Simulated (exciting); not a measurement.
# Core excitons at the S L₂,₃ edge of SnS

Aim: the S L₂,₃ absorption edge of SnS with the electron–hole interaction treated explicitly, and what each term of the kernel does.

Program: exciting sodium. Level of theory: X-ray absorption, core-level Bethe-Salpeter equation, exchange and statically screened direct term, Tamm-Dancoff, all-electron LAPW+lo LDA. Results are calculated unless marked as measured.

## (1) The starting structure

It takes space group Fm-3m (No. 225, cubic). The conventional cell has a = 5.800 Å, b = 5.800 Å, c = 5.800 Å, α = 90.00°, β = 90.00°, γ = 90.00°. Nearest to Sn lie 6 S at 2.90 Å. Nearest to S lie 6 Sn at 2.90 Å. Farther neighbours and most contacts between anions are not listed.

Structure file:

```xyz
2
Lattice="0.0000 2.9000 2.9000 2.9000 0.0000 2.9000 2.9000 2.9000 0.0000" Properties=species:S:1:pos:R:3 pbc="T T T"
Sn    2.9000    2.9000    2.9000
S     0.0000    0.0000    0.0000
```

Differences between curves are given as r.m.s. difference over r.m.s. height.

## (2) The self-consistent potential

The species files are the program's own, with muffin-tin radii set in the input.

input.xml reads:

```
<input>
  <title>SnS</title>
  <structure speciespath="." autormt="false" epslat="1.0e-5">
    <crystal>
      <basevect>0.0000000000 5.4802057604 5.4802057604</basevect>
      <basevect>5.4802057604 0.0000000000 5.4802057604</basevect>
      <basevect>5.4802057604 5.4802057604 0.0000000000</basevect>
    </crystal>
    <species speciesfile="Sn.xml" rmt="2.300">
      <atom coord="0.5000000000 0.5000000000 0.5000000000"/>
    </species>
    <species speciesfile="S.xml" rmt="2.300">
      <atom coord="0.0000000000 0.0000000000 0.0000000000"/>
    </species>
  </structure>
  <groundstate do="fromscratch" xctype="LDA_PW" ngridk="4 4 4" rgkmax="7" gmaxvr="14" nempty="8" swidth="0.001" maxscl="100" epsengy="1e-5"/>
</input>
```

Command:

```console
> OMP_NUM_THREADS=1 mpirun -n 4 exciting
```

The program printed:

```text
EXCITING SODIUM started
********************************************************************************
* Ground-state run starting from atomic densities                              *
********************************************************************************
+ Starting initialization                                                      +
 Lattice vectors (cartesian) :
      0.0000000000      5.4802057604      5.4802057604
      5.4802057604      0.0000000000      5.4802057604
      5.4802057604      5.4802057604      0.0000000000
 Reciprocal lattice vectors (cartesian) :
     -0.5732618064      0.5732618064      0.5732618064
      0.5732618064     -0.5732618064      0.5732618064
      0.5732618064      0.5732618064     -0.5732618064
 Unit cell volume                           :     329.1702597948
 Brillouin zone volume                      :       0.7535620429
 Species :    1 (Sn)
     parameters loaded from                 :    Sn.xml
     name                                   :    tin
     nuclear charge                         :     -50.00000000
     electronic charge                      :      50.00000000
     atomic mass                            :  216395.09200000
     muffin-tin radius                      :       2.30000000
     # of radial points in muffin-tin       :     400
     atomic positions (lattice) :
       1 :   0.00000000  0.00000000  0.00000000
 Species :    2 (S)
     parameters loaded from                 :    S.xml
     name                                   :    sulphur
     nuclear charge                         :     -16.00000000
     electronic charge                      :      16.00000000
     atomic mass                            :   58452.74216000
     muffin-tin radius                      :       2.30000000
     # of radial points in muffin-tin       :     300
     atomic positions (lattice) :
       1 :   0.50000000  0.50000000  0.50000000
 Total number of atoms per unit cell        :       2
 Spin treatment                             :    spin-unpolarised
 Number of Bravais lattice symmetries       :      48
 Number of crystal symmetries               :      48
 k-point grid                               :       4    4    4
 Total number of k-points                   :       8
 k-point set is reduced with crystal symmetries
 R^MT_min * |G+k|_max (rgkmax)              :       7.00000000
 Species with R^MT_min                      :       1 (Sn)
 Maximum |G+k| for APW functions            :       3.04347826
 Maximum |G| for potential and density      :      14.00000000
 G-vector grid sizes                        :      36    36    36
 Total number of G-vectors                  :   15353
 Maximum angular momentum used for
     APW functions                          :       8
     computing H and O matrix elements      :       8
     potential and density                  :       8
     inner part of muffin-tin               :       2
 Total nuclear charge                       :     -66.00000000
 Total electronic charge                    :      66.00000000
 Total core charge                          :      40.00000000
 Total valence charge                       :      26.00000000
 Number of empty states                     :       8
 Total number of valence states             :      22
 Maximum Hamiltonian size                   :     190
 Maximum number of plane-waves              :     169
 Total number of local-orbitals             :      21
 Exchange-correlation type                  :       3
     Perdew-Wang, Phys. Rev. B 45, 13244 (1992)
 Smearing scheme                            :    Gaussian
 Smearing width                             :       0.00100000
 Using multisecant Broyden potential mixing
+ Ending initialization                                                        +
********************************************************************************
* Groundstate module started                                                   *
********************************************************************************
 Output level for this task is set to normal
+ Self-consistent loop started                                                 +
 Density and potential initialised from atomic data
+ SCF iteration number :    1                                                  +
 Total energy                               :     -6568.50307088
 _______________________________________________________________
 Fermi energy                               :         0.20547183
 Kinetic energy                             :      6899.85192892
 Coulomb energy                             :    -13283.98043107
 Exchange energy                            :      -178.33893707
 Correlation energy                         :        -6.03563166
 DOS at Fermi energy (states/Ha/cell)       :         0.00000000
 Electron charges :
     core                                   :        40.00000000
     core leakage                           :         0.00044288
     valence                                :        26.00000000
     interstitial                           :         3.86068411
     charge in muffin-tin spheres :
                  atom     1    Sn          :        47.17358493
                  atom     2     S          :        14.96573096
     total charge in muffin-tins            :        62.13931589
     total charge                           :        66.00000000
 Estimated fundamental gap                  :         0.01368642
        valence-band maximum at    3      0.5000  0.0000  0.0000
     conduction-band minimum at    3      0.5000  0.0000  0.0000
[... further iterations ...]
| Convergence targets achieved. Performing final SCF iteration                 +
 Total energy                               :     -6571.79710361
 _______________________________________________________________
 Fermi energy                               :         0.20071490
 Kinetic energy                             :      6897.01762445
 Coulomb energy                             :    -13284.47183180
 Exchange energy                            :      -178.30971426
 Correlation energy                         :        -6.03318200
 DOS at Fermi energy (states/Ha/cell)       :         0.00000000
 Electron charges :
     core                                   :        40.00000000
     core leakage                           :         0.00043856
     valence                                :        26.00000000
     interstitial                           :         4.01895789
     charge in muffin-tin spheres :
                  atom     1    Sn          :        47.28739709
                  atom     2     S          :        14.69364503
     total charge in muffin-tins            :        61.98104211
     total charge                           :        66.00000000
 Estimated fundamental gap                  :         0.02360219
        valence-band maximum at    3      0.5000  0.0000  0.0000
     conduction-band minimum at    3      0.5000  0.0000  0.0000
+ Self-consistent loop stopped                                                 +
 STATE.OUT is written
********************************************************************************
* Groundstate module stopped                                                   *
********************************************************************************
 Total time spent (seconds)                 :        13.40
- CAUTION! Warnings have been written in file WARNING.OUT !                    -
| EXCITING SODIUM stopped                                                      =
```

Elapsed: 15 s, on 4 MPI ranks of Arm Neoverse V1, shared host.

The warnings file holds hints only, no warning.

The mesh shows a gap of 0.64 eV. Core levels (Dirac, from the valence top):

| atom | level | energy (eV) |
| --- | --- | --- |
| S | 1s1/2 | -2391.0 |
| S | 2s1/2 | -204.9 |
| S | 2p1/2 | -151.4 |
| S | 2p3/2 | -150.2 |

## (3) A richer basis for the empty states

Each species file gets more local orbitals, built from u and its energy derivative at 0.15 Ha and u at 0.9 Ha.

input.xml is that of step 2.

SPECIES.xml, added lines reads:

```
<lo l="L">  <!-- L = 0, 1, 2 -->
  <wf matchingOrder="0" trialEnergy="0.1500" searchE="false"/>
  <wf matchingOrder="1" trialEnergy="0.1500" searchE="false"/>
  <wf matchingOrder="0" trialEnergy="0.9000" searchE="false"/>
</lo>
```

Command:

```console
> OMP_NUM_THREADS=1 mpirun -n 4 exciting
```

The program printed:

```text
EXCITING SODIUM started
********************************************************************************
* Ground-state run starting from atomic densities                              *
********************************************************************************
+ Starting initialization                                                      +
[... lattice and species ...]
 Spin treatment                             :    spin-unpolarised
 Number of Bravais lattice symmetries       :      48
[...]
+ Self-consistent loop stopped                                                 +
 STATE.OUT is written
********************************************************************************
* Groundstate module stopped                                                   *
********************************************************************************
 Total time spent (seconds)                 :        12.15
- CAUTION! Warnings have been written in file WARNING.OUT !                    -
| EXCITING SODIUM stopped                                                      =
[key lines of the parts left out:]
Total energy                               :     -6571.79736143
Fermi energy                               :         0.20096298
```

Elapsed: 14 s, on 4 MPI ranks.

Against the first ground state the total energy moves by -4 meV an atom and the gap by 0.01 eV.

[end of part 1 of 3]

[Banner, clock and machine lines of the logs are left out without a mark of their own.]

[Logs are printed without paths, hosts, clocks, repeated set-up lines and the standing remarks that a program may print on its own settings, such as how far it seeks lower states.]

[Hosts, paths, dates, database ids (printed as entryN), source tags and the programs' standing remarks are cut or masked in the printed files.]
